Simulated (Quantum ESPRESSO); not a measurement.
# Collinear magnetic orders of NaFeO2 with Quantum ESPRESSO, part 2 of 2

Wanted: the moments of NaFeO2 and the energy of each order that was tried.

Quantum ESPRESSO 7.5; LDA; plane waves with GBRV 1.5 LDA potentials, no spin-orbit coupling.

So far, absolute magnetization (μB): step 2 (start 1: ferro +) 4.56.

## 4. Run 3, typed as antiferro q=(0,1/2,1/2) +−

The cell is doubled to 8 atoms to hold this order.

pw.in reads:

```
&CONTROL
  calculation = 'scf'
  prefix = 'pwscf'
  outdir = './tmp'
  pseudo_dir = './pseudo'
  disk_io = 'nowf'
/
&SYSTEM
  ibrav = 0
  nat = 8
  ntyp = 4
  ecutwfc = 40
  ecutrho = 280
  nbnd = 49
  occupations = 'smearing'
  smearing = 'fd'
  degauss = 0.00367493
  nspin = 2
  starting_magnetization(1) = 0
  starting_magnetization(2) = 0.25
  starting_magnetization(3) = -0.25
  starting_magnetization(4) = 0
/
&ELECTRONS
  conv_thr = 1.6d-08
  electron_maxstep = 150
  mixing_beta = 0.3
/
ATOMIC_SPECIES
Na     22.9898 na_lda_v1.5.uspp.F.UPF
Fe1    55.8450 fe_lda_v1.5.uspp.F.UPF
Fe2    55.8450 fe_lda_v1.5.uspp.F.UPF
O      15.9990 o_lda_v1.2.uspp.F.UPF
CELL_PARAMETERS angstrom
   1.5090029946    0.8712232851    5.3370547170
  -3.0180059892    1.7424465702   10.6741094340
  -1.5090029946   -0.8712232851   10.6741094340
ATOMIC_POSITIONS crystal
Na      0.0000000000    0.0000000000    0.0000000000
Na      0.0000000000    0.5000000000    0.0000000000
Fe1     0.5000000000    0.0000000000    0.5000000000
Fe2     0.5000000000    0.5000000000    0.5000000000
O       0.7651388400    0.0000000000    0.7651388400
O       0.7651388400    0.5000000000    0.7651388400
O       0.2348611600    0.0000000000    0.2348611600
O       0.2348611600    0.5000000000    0.2348611600
K_POINTS automatic
8 4 8 0 0 0
```

On the command line:

```sh
> OMP_NUM_THREADS=1 mpirun -n 4 pw.x -nk 4 -in pw.in > pw.out
```

The program printed:

```text
     [... lines left out ...]
Program PWSCF v.7.5 starts
     [... lines left out ...]
     number of atoms/cell      =            8
     [... lines left out ...]
     number of electrons       =        74.00
     number of Kohn-Sham states=           49
     kinetic-energy cutoff     =      40.0000  Ry
     charge density cutoff     =     280.0000  Ry
     scf convergence threshold =      1.6E-08
     [... lines left out ...]
      4 Sym. Ops., with inversion, found
     [... lines left out ...]
     number of k points=    86  Fermi-Dirac smearing, width (Ry)=  0.0037
     [... lines left out ...]
     iteration # 14     ecut=    40.00 Ry     beta= 0.30
     [... lines left out ...]
     Magnetic moment per site  (integrated on atomic sphere of radius R)
     atom   1 (R=0.173)  charge=  8.0025  magn=  0.0067
     atom   2 (R=0.173)  charge=  8.0025  magn= -0.0067
     atom   3 (R=0.151)  charge= 13.2187  magn=  3.5192
     atom   4 (R=0.151)  charge= 13.2187  magn= -3.5192
     atom   5 (R=0.151)  charge=  5.5563  magn= -0.0973
     atom   6 (R=0.151)  charge=  5.5563  magn=  0.0973
     atom   7 (R=0.151)  charge=  5.5563  magn= -0.0973
     atom   8 (R=0.151)  charge=  5.5563  magn=  0.0973
     [... lines left out ...]
     the Fermi energy is     9.0179 ev
!    total energy              =    -820.25421925 Ry
     estimated scf accuracy    <          8.9E-09 Ry
     smearing contrib. (-TS)   =      -0.00174538 Ry
     [... lines left out ...]
     total magnetization       =    -0.00 Bohr mag/cell
     absolute magnetization    =     8.04 Bohr mag/cell
     convergence has been achieved in  14 iterations
```

It took 5.9 min on 4 MPI ranks of Intel Xeon 6975P-C (Granite Rapids), shared host; peak memory 1.1 GiB.

Spin moment in the atom's sphere by atom:

```tsv
atom	spin moment in the atom's sphere (μB)
Na1	0.01
Na2	-0.01
Fe3	3.52
Fe4	-3.52
O5	-0.10
O6	0.10
O7	-0.10
O8	0.10
```

This step gave:

```yaml
smearing_term_ts: 0.02375 eV
magnetization: 0 μB
absolute_magnetization: 8.04 μB
final_state: antiferromagnetic
```

## 5. Start 4: no spin polarisation

pw.in reads:

```
&CONTROL
  calculation = 'scf'
  prefix = 'pwscf'
  outdir = './tmp'
  pseudo_dir = './pseudo'
  disk_io = 'nowf'
/
&SYSTEM
  ibrav = 0
  nat = 4
  ntyp = 3
  ecutwfc = 40
  ecutrho = 280
  nbnd = 27
  occupations = 'smearing'
  smearing = 'fd'
  degauss = 0.00367493
/
&ELECTRONS
  conv_thr = 8d-09
  electron_maxstep = 150
  mixing_beta = 0.3
/
ATOMIC_SPECIES
Na     22.9898 na_lda_v1.5.uspp.F.UPF
Fe     55.8450 fe_lda_v1.5.uspp.F.UPF
O      15.9990 o_lda_v1.2.uspp.F.UPF
CELL_PARAMETERS angstrom
   1.5090029946    0.8712232851    5.3370547170
  -1.5090029946    0.8712232851    5.3370547170
   0.0000000000   -1.7424465702    5.3370547170
ATOMIC_POSITIONS crystal
Na      0.0000000000    0.0000000000    0.0000000000
Fe      0.5000000000    0.5000000000    0.5000000000
O       0.7651388400    0.7651388400    0.7651388400
O       0.2348611600    0.2348611600    0.2348611600
K_POINTS automatic
8 8 8 0 0 0
```

The program printed:

```text
     [... lines left out ...]
Program PWSCF v.7.5 starts
     [... lines left out ...]
     number of atoms/cell      =            4
     [... lines left out ...]
     number of electrons       =        37.00
     number of Kohn-Sham states=           27
     kinetic-energy cutoff     =      40.0000  Ry
     charge density cutoff     =     280.0000  Ry
     scf convergence threshold =      8.0E-09
     [... lines left out ...]
     12 Sym. Ops., with inversion, found
     [... lines left out ...]
     number of k points=    65  Fermi-Dirac smearing, width (Ry)=  0.0037
     [... lines left out ...]
     iteration # 11     ecut=    40.00 Ry     beta= 0.30
     [... lines left out ...]
     the Fermi energy is     8.8602 ev
!    total energy              =    -410.09582299 Ry
     estimated scf accuracy    <          6.3E-09 Ry
     smearing contrib. (-TS)   =      -0.00599804 Ry
     [... lines left out ...]
     convergence has been achieved in  11 iterations
```

Run time: 16 s. Hardware: 4 MPI ranks; peak memory 0.39 GiB; 63 s of CPU time.

Read from the output:

- smearing term TS: 0.08161 eV
- final state: non-magnetic (no spin polarisation)

## 6. Ranking

An order is kept where moments of 0.15 μB or more survive with the typed signs; meshes match where a doubled cell samples the same k points as the first cell.

Orders:

```tsv
start	final state	typed order kept	energy over the lowest (meV a seeded atom)	largest site moment (μB)	net moment (μB a cell of the first run)	mesh matched	CPU time (s)
ferro +	ferromagnetic	yes	122.3	3.587	4.557	yes	176
antiferro q=(1/2,1/2,1/2) +-	antiferromagnetic	yes	117.7	3.583	0	yes	1510
antiferro q=(0,1/2,1/2) +-	antiferromagnetic	yes	0	3.519	0	yes	1415
no spin polarisation	non-magnetic	-	425.7	0	0	yes	63.18
```

## 7. Couplings from the energies

E = −Σ J e·e over ordered pairs of unit vectors, so each pair counts twice. As many shells are taken as there are differences of energy, so the couplings are solved for and no residual tests the model; further shells are folded in, and shells whose pairs keep their relative signs in all orders cancel and are not probed. Couplings from the energies:

```tsv
pair	distance (Å)	neighbours an atom	J (meV)
Fe-Fe	3.018	6	-14.9
Fe-Fe	5.614	6	-0.384
```

## 8. What came out

| Quantity | Value |
| --- | --- |
| lowest state found | antiferromagnetic (from antiferro q=(0,1/2,1/2) +-) |
| largest site moment | 3.52 μB |
| next state with moments | antiferromagnetic, 118 meV a seeded atom higher |
| state without moments | 426 meV a seeded atom higher |
| J of the weightiest shell (Fe-Fe, 3.02 Å; E = −Σ J e·e, ordered pairs) | -14.9 meV |

The largest moment changes by 1.9 % between the kept orders, as for well localised moments. This is the lowest of 4 collinear or spinless starts, no proof of the ground state. No Hubbard term acts here. In such compounds local and semilocal functionals without one often delocalise the d electrons, and can shrink or lose moments and miss the size, sign and order of the couplings. The smearing term is large for its width, so states at the Fermi level are partly filled: at this level the cell is a metal or has a gap of a few widths at most.

[Logs and program files are shortened in this print: banners, set-up blocks, solver, clock and traceback lines can be left out without a mark of their own.]

[Logs are printed without paths, hosts, clocks, repeated set-up lines and the standing remarks that a program may print on its own settings, such as how far it seeks lower states.]

[Hosts, paths, dates, database ids (printed as entryN), source tags and the programs' standing remarks are cut or masked in the printed files.]

[Where a cell is said to come from a database of computed structures, the database is the Materials Project.]
